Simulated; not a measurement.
## P_Ca in CaO (Fm-3m), charge 0

One charge state (0) of a substitutional impurity in CaO (Fm-3m), run in a cell of 54 host atoms with 1 Ca taken out and 1 P put in.

Calculated with an electronic-structure code; plane-wave PAW DFT, r2SCAN; relaxation and single points of a defect supercell.

**1. Starting point**

The cell holds 54 atoms: 26 Ca, 27 O and 1 P. Its edges and angles: a = 10.173 Å, b = 10.173 Å, c = 10.173 Å, α = 60.0°, β = 60.0°, γ = 60.0°. It derives from CaO (space group Fm-3m). Nearest the centre at fractional (0.667, 0.667, 0.333): P51 at 0.00 Å, O28 at 2.40 Å, O44 at 2.40 Å, O32 at 2.40 Å, O34 at 2.40 Å, O46 at 2.40 Å, O50 at 2.40 Å, Ca21 at 3.39 Å.

Screening for the image-charge correction: ε∞ = 3.85, ε0 = 16.67, computed on the host (DFPT, PBEsol, on the r2SCAN cell), and a cell off the functional's own equilibrium shifts the ionic part.

The cell's shortest repeat is 10.2 Å.

The run is spin-polarised, with the moment locked to 1 μB.

**2. Relaxation, r2SCAN**

Random displacements of about 0.05 Å break the site symmetry at the start, so that the relaxation can reach a distorted minimum if there is one. Forces are taken at one point at (¼, ¼, ¼). The electron count is odd, so at least one spin is unpaired; this run locks the moment at 1 μB.

Contents of q0_M1.relax/input.yaml:

```yaml
crystal:
  lattice:
    - [0.0, 7.19307716, 7.19307716]
    - [7.19307716, 0.0, 7.19307716]
    - [7.19307716, 7.19307716, 0.0]
  atoms:
    - { symbol: Ca, position: [0.0, 0.0, 0.0] }
    - { symbol: O, position: [0.16666667, 0.16666667, 0.16666667] }
    - { symbol: Ca, position: [0.0, 0.0, 0.33333333] }
    - { symbol: O, position: [0.16666667, 0.16666667, 0.5] }
    - { symbol: Ca, position: [0.0, 0.0, 0.66666667] }
    - { symbol: O, position: [0.16666667, 0.16666667, 0.83333333] }
    - { symbol: Ca, position: [0.0, 0.33333333, 0.0] }
    - { symbol: O, position: [0.16666667, 0.5, 0.16666667] }
    - { symbol: Ca, position: [0.0, 0.33333333, 0.33333333] }
    - { symbol: O, position: [0.16666667, 0.5, 0.5] }
    - { symbol: Ca, position: [0.0, 0.33333333, 0.66666667] }
    - { symbol: O, position: [0.16666667, 0.5, 0.83333333] }
    - { symbol: Ca, position: [0.0, 0.66666667, 0.0] }
    - { symbol: O, position: [0.16666667, 0.83333333, 0.16666667] }
    - { symbol: Ca, position: [0.0, 0.66666667, 0.33333333] }
    - { symbol: O, position: [0.16666667, 0.83333333, 0.5] }
    - { symbol: Ca, position: [0.0, 0.66666667, 0.66666667] }
    - { symbol: O, position: [0.16666667, 0.83333333, 0.83333333] }
    - { symbol: Ca, position: [0.33333333, 0.0, 0.0] }
    - { symbol: O, position: [0.5, 0.16666667, 0.16666667] }
    - { symbol: Ca, position: [0.33333333, 0.0, 0.33333333] }
    - { symbol: O, position: [0.5, 0.16666667, 0.5] }
    - { symbol: Ca, position: [0.33333333, 0.0, 0.66666667] }
    - { symbol: O, position: [0.5, 0.16666667, 0.83333333] }
    - { symbol: Ca, position: [0.33333333, 0.33333333, 0.0] }
    - { symbol: O, position: [0.5, 0.5, 0.16666667] }
    - { symbol: Ca, position: [0.33333333, 0.33333333, 0.33333333] }
    - { symbol: O, position: [0.5, 0.5, 0.5] }
    - { symbol: Ca, position: [0.33333333, 0.33333333, 0.66666667] }
    - { symbol: O, position: [0.5, 0.5, 0.83333333] }
    - { symbol: Ca, position: [0.33333333, 0.66666667, 0.0] }
    - { symbol: O, position: [0.5, 0.83333333, 0.16666667] }
    - { symbol: Ca, position: [0.33333333, 0.66666667, 0.33333333] }
    - { symbol: O, position: [0.5, 0.83333333, 0.5] }
    - { symbol: Ca, position: [0.33333333, 0.66666667, 0.66666667] }
    - { symbol: O, position: [0.5, 0.83333333, 0.83333333] }
    - { symbol: Ca, position: [0.66666667, 0.0, 0.0] }
    - { symbol: O, position: [0.83333333, 0.16666667, 0.16666667] }
    - { symbol: Ca, position: [0.66666667, 0.0, 0.33333333] }
    - { symbol: O, position: [0.83333333, 0.16666667, 0.5] }
    - { symbol: Ca, position: [0.66666667, 0.0, 0.66666667] }
    - { symbol: O, position: [0.83333333, 0.16666667, 0.83333333] }
    - { symbol: Ca, position: [0.66666667, 0.33333333, 0.0] }
    - { symbol: O, position: [0.83333333, 0.5, 0.16666667] }
    - { symbol: Ca, position: [0.66666667, 0.33333333, 0.33333333] }
    - { symbol: O, position: [0.83333333, 0.5, 0.5] }
    - { symbol: Ca, position: [0.66666667, 0.33333333, 0.66666667] }
    - { symbol: O, position: [0.83333333, 0.5, 0.83333333] }
    - { symbol: Ca, position: [0.66666667, 0.66666667, 0.0] }
    - { symbol: O, position: [0.83333333, 0.83333333, 0.16666667] }
    - { symbol: P, position: [0.66666667, 0.66666667, 0.33333333] }
    - { symbol: O, position: [0.83333333, 0.83333333, 0.5] }
    - { symbol: Ca, position: [0.66666667, 0.66666667, 0.66666667] }
    - { symbol: O, position: [0.83333333, 0.83333333, 0.83333333] }
  host:
    repeats: [3, 3, 3]
    atoms:
      - { symbol: Ca, position: [0.0, 0.0, 0.0] }
      - { symbol: O, position: [0.5, 0.5, 0.5] }
basis:
  ecutwfc: 500
  xc_grid: 2
hamiltonian:
  xc: r2scan
  pseudopotentials: { kind: paw, paw: { folder: soft_1 } }
kpoints:
  mp_grid: { grid: [1, 1, 1], shift: [0.25, 0.25, 0.25] }
magnetization:
  spin_polarized: true
  initial_magnetization: 1
  spin_locking: { lock_magnetization: hard }
scf:
  occupations: { method: fixed }
  max_iter: 100
output:
  forces: true
  charged_corrections:
    epsilon: 3.85
    static_epsilon: 16.67
    defect_position: [0.666667, 0.666667, 0.333333]
relax:
  f_tol: 0.02
  max_steps: 80
  random_displacement: { amplitude: 0.05, seed: 7103 }
checkpoint:
  write: "../q0_M1.relax.run"
  compress: false
  write_wavefunctions: true
  write_every: 100000
```

The run is started by

```bash
> dft run input.yaml --threads 4 --pin off --max-ram 15073MiB --backend cpu --events-out ev --progress --plain --runs-dir out
```

Numbers of over 12 decimals in the logs are rounded to 6 here.

What it wrote:

```text
[... repeated set-up lines and file paths are left out, and long positions are rounded to six places ...]
Warning: This run holds its total moment fixed (magnetization.spin_locking.lock_magnetization: hard) and mixes its density by anderson or broyden (scf.mixing.algorithm, typed or taken by auto). [...]
Engine: dft, aarch64-unknown-linux-gnu
Pseudopotentials: kind: paw
Pseudopotential: Ca, paw, valence charge 10, recommended cutoff 500 eV (meta_gga), soft_1/Ca.paw
Pseudopotential: O, paw, valence charge 6, recommended cutoff 500 eV (meta_gga), soft_1/O.paw
Pseudopotential: P, paw, valence charge 5, recommended cutoff 500 eV (meta_gga), soft_1/P.paw
Functional definition: r2SCAN
  parameter k0 = 0.174
  parameter k1 = 0.065
  parameter a1 = 4.9479
  exchange = r2scan_x(k0 = k0, k1 = k1, a1 = a1)
  correlation = r2scan_c
Crystal: 54 atoms, lattice volume = 744.345 Å³
Basis set: ecut = 500 eV, 18883 PW (Γ), exchange–correlation on 150×150×150 points (8 copies of the dense FFT grid, shifted against one another)
Bands: 268, of which v1, the nominal top of the filled ones, is band 214 counted from 1 (213 counted from 0)
Symmetry: 1 space group operations
k-points: 1
Non-local potential: Ca, projectors of the file, l = 0: 3, l = 1: 2, l = 2: 2
Non-local potential: O, projectors of the file, l = 0: 2, l = 1: 2, l = 2: 1
Non-local potential: P, projectors of the file, l = 0: 2, l = 1: 2, l = 2: 1
PAW form: soft (Blöchl's): semilocal exchange-correlation on the pseudo side does not see the compensation charge
PAW frozen core: Ca, regenerated for the run's functional (the file was generated under x = pbe(κ = 0.804, μ = 0.219515), c = pbe(β = 0.066725))
PAW frozen core: O, regenerated for the run's functional (the file was generated under x = pbe(κ = 0.804, μ = 0.219515), c = pbe(β = 0.066725))
PAW frozen core: P, regenerated for the run's functional (the file was generated under x = pbe(κ = 0.804, μ = 0.219515), c = pbe(β = 0.066725))
PAW one-centre angular grid: Ca, 302 points (default); XC on 160 Gauss nodes
PAW one-centre angular grid: O, 302 points (default); XC on 160 Gauss nodes
PAW one-centre angular grid: P, 302 points (default); XC on 160 Gauss nodes
Initial density: superposition of atomic densities (chi_scale 0.1, normalization cell, long waves kept (reshape's long-wave potential 0.29 eV rms))
Starting moments: Σ|m| = 1 μB on 54 of 54 sites
Initial wavefunctions: pseudopotential atomic-orbital guess
Functional: x = r2scan, c = r2scan; τ floored in thin density (d = 2e-4 eV/Å³)
SCF iter   1: F=—  HF=-63581.979658 eV  |F-HF|=—  |Δ(HF+E_count)|=         —  Δρ=4.62e-2 (↑4.62e-2 ↓4.55e-2)  dr2=8.80e1  dr2_τ=3.79e-1  dr2_m=1.10e-2  M=1.000 μB ∫|m|=1.010 μB  β_m=1.20  ethr=3.10e-3  ⟨swp⟩=15.0  Hψ=2882  notcnv=0  defer=102
preconditioner: auto → Resta (q_TF=auto, 2.487 Å⁻¹)  ε∞=3.1  [insulator: Δε(μ)=0.048 eV  Ē_g=18.097 eV  n_scr=180 (ndim 8)  ℏωp=26.4 eV  f_vac=0.000  ε∞_Penn≈3.1]
spin=Collinear: Resta preconditioning applied to the charge; magnetization (m = ρ↑ − ρ↓) channel mixes plain (no charge-response kernel on spin).
SCF iter   2: F=—  HF=-63569.631296 eV  |F-HF|=—  |Δ(HF+E_count)|=    1.23e1  Δρ=2.02e-2 (↑2.02e-2 ↓2.02e-2)  dr2=2.18e1  dr2_τ=2.30e-1  dr2_m=7.46e-4  M=1.000 μB ∫|m|=1.055 μB  β_m=1.20  ethr=3.10e-3  ⟨swp⟩=4.0  Hψ=1262  notcnv=0  defer=105  κ⁻¹=1.0e0(r=1)
SCF iter   3: F=—  HF=-63567.017947 eV  |F-HF|=—  |Δ(HF+E_count)|=    2.61e0  Δρ=1.39e-2 (↑1.39e-2 ↓1.17e-2)  dr2=4.45e0  dr2_τ=7.02e-2  dr2_m=1.81e-1  M=1.000 μB ∫|m|=1.151 μB  β_m=1.20  ethr=3.10e-3  ⟨swp⟩=6.5  Hψ=782  notcnv=0  defer=104  κ⁻¹=1.5e-1(r=2)
SCF iter   4: F=—  HF=-63568.063764 eV  |F-HF|=—  |Δ(HF+E_count)|=    1.05e0  Δρ=8.52e-3 (↑8.52e-3 ↓8.49e-3)  dr2=2.19e0  dr2_τ=2.30e-2  dr2_m=1.05e-2  M=1.000 μB ∫|m|=1.184 μB  β_m=1.20  ethr=1.04e-3  ⟨swp⟩=3.0  Hψ=752  notcnv=0  defer=105  κ⁻¹=1.7e-2(r=3)
SCF iter   5: F=—  HF=-63568.553563 eV  |F-HF|=—  |Δ(HF+E_count)|=   4.90e-1  Δρ=4.44e-3 (↑4.22e-3 ↓4.44e-3)  dr2=4.08e-1  dr2_τ=6.64e-3  dr2_m=1.36e-2  M=1.000 μB ∫|m|=1.220 μB  β_m=1.20  ethr=5.13e-4  ⟨swp⟩=3.5  Hψ=1168  notcnv=0  defer=105  κ⁻¹=4.7e-3(r=4)
SCF iter   6: F=—  HF=-63568.720179 eV  |F-HF|=—  |Δ(HF+E_count)|=   1.67e-1  Δρ=2.73e-3 (↑2.73e-3 ↓2.16e-3)  dr2=1.20e-1  dr2_τ=1.88e-3  dr2_m=3.47e-3  M=1.000 μB ∫|m|=1.174 μB  β_m=1.20  ethr=9.56e-5  ⟨swp⟩=4.0  Hψ=702  notcnv=0  defer=105  κ⁻¹=1.4e-3(r=5)
SCF iter   7: F=—  HF=-63568.746450 eV  |F-HF|=—  |Δ(HF+E_count)|=   2.63e-2  Δρ=1.89e-3 (↑1.89e-3 ↓1.39e-3)  dr2=5.92e-2  dr2_τ=5.57e-4  dr2_m=1.04e-3  M=1.000 μB ∫|m|=1.174 μB  β_m=1.20  ethr=2.82e-5  ⟨swp⟩=4.5  Hψ=838  notcnv=0  defer=105  κ⁻¹=2.1e-4(r=6)
SCF iter   8: F=—  HF=-63568.744118 eV  |F-HF|=—  |Δ(HF+E_count)|=   2.33e-3  Δρ=1.03e-3 (↑9.93e-4 ↓1.03e-3)  dr2=2.35e-2  dr2_τ=1.61e-4  dr2_m=2.68e-4  M=1.000 μB ∫|m|=1.187 μB  β_m=1.20  ethr=1.39e-5  ⟨swp⟩=4.5  Hψ=700  notcnv=0  defer=105  κ⁻¹=1.3e-4(r=7)
SCF iter   9: F=—  HF=-63568.745661 eV  |F-HF|=—  |Δ(HF+E_count)|=   1.54e-3  Δρ=4.81e-4 (↑4.81e-4 ↓4.35e-4)  dr2=3.16e-3  dr2_τ=5.75e-5  dr2_m=5.55e-4  M=1.000 μB ∫|m|=1.179 μB  β_m=1.20  ethr=5.49e-6  ⟨swp⟩=3.0  Hψ=614  notcnv=0  defer=105  κ⁻¹=3.9e-5(r=8)
SCF iter  10: F=—  HF=-63568.750833 eV  |F-HF|=—  |Δ(HF+E_count)|=   5.17e-3  Δρ=4.97e-4 (↑4.97e-4 ↓1.96e-4)  dr2=2.16e-3  dr2_τ=2.94e-5  dr2_m=3.59e-4  M=1.000 μB ∫|m|=1.173 μB  β_m=1.20  ethr=7.41e-7  ⟨swp⟩=4.5  Hψ=1003  notcnv=0  defer=105  κ⁻¹=3.1e-5(r=8)
SCF iter  11: F=—  HF=-63568.751801 eV  |F-HF|=—  |Δ(HF+E_count)|=   9.69e-4  Δρ=3.25e-4 (↑3.25e-4 ↓1.62e-4)  dr2=1.11e-3  dr2_τ=1.59e-5  dr2_m=1.20e-4  M=1.000 μB ∫|m|=1.172 μB  β_m=1.20  ethr=5.06e-7  ⟨swp⟩=3.5  Hψ=834  notcnv=0  defer=105  κ⁻¹=5.9e-5(r=8)
SCF iter  12: F=—  HF=-63568.752375 eV  |F-HF|=—  |Δ(HF+E_count)|=   5.73e-4  Δρ=8.00e-5 (↑8.00e-5 ↓7.57e-5)  dr2=1.23e-4  dr2_τ=3.14e-6  dr2_m=4.70e-6  M=1.000 μB ∫|m|=1.168 μB  β_m=1.20  ethr=2.61e-7  ⟨swp⟩=4.0  Hψ=956  notcnv=0  defer=105  κ⁻¹=2.7e-5(r=8)
SCF iter  13: F=—  HF=-63568.752466 eV  |F-HF|=—  |Δ(HF+E_count)|=   9.11e-5  Δρ=6.13e-5 (↑6.13e-5 ↓4.36e-5)  dr2=4.27e-5  dr2_τ=1.11e-6  dr2_m=3.36e-6  M=1.000 μB ∫|m|=1.168 μB  β_m=1.20  ethr=2.89e-8  ⟨swp⟩=3.5  Hψ=827  notcnv=0  defer=105  κ⁻¹=9.5e-5(r=8)
SCF iter  14: F=—  HF=-63568.752498 eV  |F-HF|=—  |Δ(HF+E_count)|=   3.27e-5  Δρ=6.23e-5 (↑6.23e-5 ↓3.01e-5)  dr2=3.85e-5  dr2_τ=5.23e-7  dr2_m=3.23e-6  M=1.000 μB ∫|m|=1.168 μB  β_m=1.20  ethr=1.00e-8  ⟨swp⟩=3.0  Hψ=826  notcnv=0  defer=105  κ⁻¹=4.6e-5(r=8)
[...]
relax step   6: F+E_penalty+E_count = -63570.75836639 eV  Δ(F+E_penalty+E_count) = -2.890e-1 eV  max|allowed force component| = 2.211e0 eV/Å  Δτ_max = 0.1954 Å  (7 SCF iters, dr2 threshold 1.00e-4 eV, accepted)
relax step   7: F+E_penalty+E_count = -63570.88846610 eV  Δ(F+E_penalty+E_count) = -1.301e-1 eV  max|allowed force component| = 1.360e0 eV/Å  Δτ_max = 0.2000 Å  (8 SCF iters, dr2 threshold 1.00e-4 eV, accepted)
relax step   8: F+E_penalty+E_count = -63571.17879368 eV  Δ(F+E_penalty+E_count) = -2.903e-1 eV  max|allowed force component| = 2.703e-1 eV/Å  Δτ_max = 0.1497 Å  (6 SCF iters, dr2 threshold 1.00e-4 eV, accepted)
relax step   9: F+E_penalty+E_count = -63571.18968654 eV  Δ(F+E_penalty+E_count) = -1.089e-2 eV  max|allowed force component| = 1.639e-1 eV/Å  Δτ_max = 0.0524 Å  (7 SCF iters, dr2 threshold 4.57e-6 eV, accepted)
relax step  10: F+E_penalty+E_count = -63571.19269529 eV  Δ(F+E_penalty+E_count) = -3.009e-3 eV  max|allowed force component| = 1.125e-1 eV/Å  Δτ_max = 0.0619 Å  (8 SCF iters, dr2 threshold 1.68e-6 eV, accepted)
relax step  11: F+E_penalty+E_count = -63571.19915877 eV  Δ(F+E_penalty+E_count) = -6.463e-3 eV  max|allowed force component| = 1.086e-2 eV/Å  Δτ_max = 0.0421 Å  (7 SCF iters, dr2 threshold 4.66e-6 eV, accepted)
iter 1 solved again at ethr=3.19e-10 eV; its pass at ethr=3.10e-3 eV (dr2=1.36e-6 eV) is discarded
SCF iter   1: F=—  HF=-63571.199158 eV  |F-HF|=—  |Δ(HF+E_count)|=         —  Δρ=1.03e-5 (↑9.93e-6 ↓1.03e-5)  dr2=1.36e-6  dr2_τ=3.34e-8  dr2_m=1.58e-8  M=1.000 μB ∫|m|=1.184 μB  β_m=1.20  ethr=3.19e-10  ⟨swp⟩=1.0  Hψ=1302  notcnv=0  defer=105
SCF iter   2: F=—  HF=-63571.199158 eV  |F-HF|=—  |Δ(HF+E_count)|=   4.00e-7  Δρ=7.35e-6 (↑7.29e-6 ↓7.35e-6)  dr2=7.64e-7  dr2_τ=1.73e-8  dr2_m=1.02e-9  M=1.000 μB ∫|m|=1.184 μB  β_m=1.20  ethr=3.19e-10  ⟨swp⟩=2.0  Hψ=631  notcnv=0  defer=105  κ⁻¹=1.0e0(r=1)
SCF iter   3: F=—  HF=-63571.199159 eV  |F-HF|=—  |Δ(HF+E_count)|=   5.15e-7  Δρ=2.39e-6 (↑2.39e-6 ↓2.39e-6)  dr2=1.25e-7  dr2_τ=2.29e-9  dr2_m=1.59e-9  M=1.000 μB ∫|m|=1.184 μB  β_m=1.20  ethr=1.79e-10  ⟨swp⟩=2.0  Hψ=813  notcnv=0  defer=105  κ⁻¹=6.2e-2(r=2)
SCF iter   4: F=—  HF=-63571.199159 eV  |F-HF|=—  |Δ(HF+E_count)|=   9.65e-8  Δρ=1.01e-6 (↑9.10e-7 ↓1.01e-6)  dr2=1.89e-8  dr2_τ=2.43e-10  dr2_m=7.14e-10  M=1.000 μB ∫|m|=1.184 μB  β_m=1.20  ethr=2.34e-11  ⟨swp⟩=4.0  Hψ=1510  notcnv=0  κ⁻¹=2.8e-2(r=3)
SCF iter   5: F=-63571.199159 eV  HF=-63571.199159 eV  |F-HF|=1.82e-10  |Δ(HF+E_count)|=   3.58e-9  Δρ=6.46e-7 (↑6.46e-7 ↓6.33e-7)  dr2=6.07e-9  dr2_τ=1.10e-10  dr2_m=2.66e-11  M=1.000 μB ∫|m|=1.184 μB  ethr=4.43e-12  ⟨swp⟩=3.5  Hψ=1216  notcnv=0
SCF 12 converged in 5 iterations: F = -63571.199159 eV  dr2 = 6.07e-9
relax step  12: F+E_penalty+E_count = -63571.19915905 eV  Δ(F+E_penalty+E_count) = -2.757e-7 eV  max|allowed force component| = 1.086e-2 eV/Å  Δτ_max = 0.0000 Å  (5 SCF iters, accepted)
NSCF: frozen V_eff on 1 k-points
the band table was solved once a step of the walk had ended and its energy, with any forces and stress, was formed, with the checks that follow a solve (2465 applications of the Hamiltonian). They found nothing against the state; [...]
iter 1 solved again at ethr=1.43e-12 eV; its pass at ethr=3.10e-3 eV (dr2=6.12e-9 eV) is discarded
SCF iter   1: F=—  HF=-63571.199159 eV  |F-HF|=—  |Δ(HF+E_count)|=         —  Δρ=6.47e-7 (↑6.47e-7 ↓6.34e-7)  dr2=6.07e-9  dr2_τ=1.10e-10  dr2_m=2.68e-11  M=1.000 μB ∫|m|=1.184 μB  β_m=1.20  ethr=1.43e-12  ⟨swp⟩=2.0  Hψ=1909  notcnv=0
SCF iter   2: F=-63571.199159 eV  HF=-63571.199159 eV  |F-HF|=3.64e-10  |Δ(HF+E_count)|=  1.38e-10  Δρ=4.58e-7 (↑4.49e-7 ↓4.58e-7)  dr2=3.21e-9  dr2_τ=5.44e-11  dr2_m=2.23e-12  M=1.000 μB ∫|m|=1.184 μB  ethr=1.42e-12  ⟨swp⟩=2.5  Hψ=920  notcnv=0
SCF 13 converged in 2 iterations: F = -63571.199159 eV  dr2 = 3.21e-9
NSCF: frozen V_eff on 1 k-points
the band table was solved once a step of the walk had ended and its energy, with any forces and stress, was formed, with the checks that follow a solve (1763 applications of the Hamiltonian). They found nothing against the state; [...]
SCF converged after 2 iterations
Stability not checked: this state was not tested for a lower state beside it, because the mixer in use, unlike msr1, does not test its closes by its own steps (another_mixer; see scf.mixing.algorithm and scf.lower_state_search)
Magnetization: 1.0000 μB (214.0000 up, 213.0000 down)
Absolute magnetization: 1.1890 μB (∫|ρ↑−ρ↓|, with the PAW one-centre terms)
Spin contamination: 0.0113 ħ² per cell (⟨S²⟩ above its minimum at these occupations)
Per-site moments (μB) at R_I (Å): [(0.00140162, 0.961443), (-0.000204847, 0.967770), (5.7067134658157245e-5, 0.988682), [... 51 left out ...]
Free energy (F): -63571.199159 eV
Harris-Foulkes:  -63571.199159 eV  (|F-HF|=3.64e-10)
Internal energy: -63571.199159 eV  (E = F + TS)
E sigma→0 (E₀):  -63571.199159 eV
Fermi energy:    10.023841 (↑ 10.023841, ↓ 8.004652) eV
--- Per-component energies (eV) ---
  E_band       = -2969.291568
  E_kinetic    = 11342.111450
  E_local      = -23958.829585  (includes V_loc(G=0)·N_el)
  E_nonlocal   = 3758.614611
  E_hartree    = 8018.046746
  E_xc         = -5345.026017
  E_vxc        = -7581.635790  (∫ρ·V_xc dr)
  E_paw        = -27662.260195  (= ΣΔE_a)
  E_vpaw       = -3031.108100  (= ΣTr[D̂ρ^β])
  E_aug_tail   = 0.007198  (compensation charges beyond the density's cutoff)
  E_vtau       = 465.454865  (kinetic-family band-sum trace: ∫τ·v_τ [+ j·A + Jᵃ·Aᵃ] dr)
  E_ewald      = -29717.172811
  E_core_change = -6.690557  (= ΣΔE_core)
  E_smearing   = -0.000000  (= −TS)
  E_closure    = -0.000000  (closes the sum)
  Σ components = -63571.199159   (vs F -63571.199159, Δ=0.00e0)
--- Forces (eV/Å), atoms counted from 1 ---
  atom   1  Ca    -0.00799971    -0.00045632    -0.00638296
  atom   2  O     -0.00263248    -0.00253365     0.00013569
  [... 25 atoms left out ...]
  atom  28  O      0.00338688     0.00020871     0.00766868
  [... 3 atoms left out ...]
  atom  32  O     -0.00438552     0.00000013    -0.00006320
  atom  33  Ca     0.00023936    -0.00004812    -0.00279725
  atom  34  O     -0.00223241    -0.00072626     0.00626925
  atom  35  Ca    -0.00056941     0.00208663     0.00300204
  [... 8 atoms left out ...]
  atom  44  O     -0.00492259     0.00154560     0.00625505
  atom  45  Ca     0.00319227    -0.00009333    -0.00081039
  atom  46  O     -0.00998775    -0.00372395     0.00020763
  [... 3 atoms left out ...]
  atom  50  O     -0.00646120     0.00201572     0.00910358
  atom  51  P      0.00515213     0.00146654    -0.00107658
  [... 3 atoms left out ...]
  max |Σ_I F_I| component: 2.95e-2 eV/Å
--- Band table (eV) ---
  k-point 0 ↑: bands = ["-31.9132", "-31.8932", "-31.8342", "-31.8156", [... 260 left out ...] "15.7133", "15.7597", "15.7818", "15.8187"]
  k-point 0 ↓: bands = ["-31.9111", "-31.8911", "-31.8340", "-31.8154", [... 260 left out ...] "15.7207", "15.7704", "15.7889", "15.8262"]
--- Relaxed structure (12 steps of the walk, 12 accepted, 0 SCFs on fresh bases) ---
  F+E_penalty+E_count = -63571.19915905 eV   max|allowed force component| = 1.086e-2 eV/Å
  atoms:
    - { symbol: Ca, position: [0.000623, 0.000923, -7.975264445021736e-5] }
    - { symbol: O, position: [0.158578, 0.175312, 0.167864] }
    [... 25 atoms left out ...]
    - { symbol: O, position: [0.490382, 0.485856, 0.510151] }
    [... 3 atoms left out ...]
    - { symbol: O, position: [0.474760, 0.855507, 0.149290] }
    - { symbol: Ca, position: [0.340080, 0.667821, 0.332272] }
    - { symbol: O, position: [0.490404, 0.846992, 0.510076] }
    - { symbol: Ca, position: [0.349106, 0.666582, 0.651395] }
    [... 8 atoms left out ...]
    - { symbol: O, position: [0.830079, 0.531338, 0.171075] }
    - { symbol: Ca, position: [0.659433, 0.334305, 0.341184] }
    - { symbol: O, position: [0.851229, 0.478095, 0.525819] }
    [... 3 atoms left out ...]
    - { symbol: O, position: [0.828672, 0.800968, 0.171055] }
    - { symbol: P, position: [0.728944, 0.665940, 0.271536] }
    [... 3 atoms left out ...]
```

It took 8.6 min on 4 threads of Arm Neoverse V1, shared host; peak memory 3.2 GiB; 34 min of CPU time.

Relaxation path:

| step | energy less that of the first step (eV) | largest force component (eV/Å) |
| --- | --- | --- |
| 1 | 0.0000 | 1.3368 |
| 2 | -0.2742 | 0.8211 |
| 3 | -0.9488 | 0.7279 |
| 4 | -1.2761 | 0.8242 |
| 5 | -1.7169 | 1.1373 |
| 6 | -2.0058 | 2.2115 |
| 7 | -2.1359 | 1.3602 |
| 8 | -2.4263 | 0.2703 |
| 9 | -2.4372 | 0.1639 |
| 10 | -2.4402 | 0.1125 |
| 11 | -2.4466 | 0.0109 |
| 12 | -2.4466 | 0.0109 |

The atoms that moved most (Å, from the sites as typed, ahead of the random displacement, the mean shift of all atoms taken out):

| atom | dx | dy | dz | length |
| --- | --- | --- | --- | --- |
| P51 | -0.445 | 0.000 | 0.435 | 0.623 |
| O50 | -0.196 | -0.006 | -0.274 | 0.337 |
| O44 | 0.262 | 0.005 | 0.195 | 0.326 |
| O46 | 0.033 | 0.311 | -0.036 | 0.315 |
| O32 | 0.039 | -0.310 | -0.029 | 0.314 |
| Ca13 | -0.151 | 0.000 | 0.152 | 0.214 |
| O28 | -0.024 | 0.000 | -0.178 | 0.180 |
| O34 | 0.176 | 0.000 | 0.022 | 0.177 |

The largest force component ends at 0.0109 eV/Å, within the tolerance of 0.02 eV/Å. The energy fell by 2.45 eV, counted from the randomly displaced start.

Neighbours of P51 at the end:

| atom | distance (Å) |
| --- | --- |
| O50 | 1.707 |
| O44 | 1.708 |
| O32 | 2.790 |
| O46 | 2.791 |
| Ca13 | 2.983 |
| O28 | 3.041 |
| O34 | 3.046 |
| Ca49 | 3.148 |
| Ca9 | 3.150 |
| Ca15 | 3.155 |
| Ca37 | 3.157 |

Among the atoms that came to bonding distance: O44–P51 1.71 Å (from 2.40); O50–P51 1.71 Å (from 2.40).

(Continued in part 2 of 2.)

[Logs are printed without paths, hosts, clocks, repeated set-up lines and the standing remarks that a program may print on its own settings, such as how far it seeks lower states.]

[Hosts, paths, dates, database ids (printed as entryN), source tags and the programs' standing remarks are cut or masked in the printed files.]

[A defect's name tells the site on which it was built; relaxed atoms can leave that site.]

[For some hosts the program warned that the k-mesh of the response run may be too coarse for force constants and the static dielectric constant; such warnings are not shown here.]
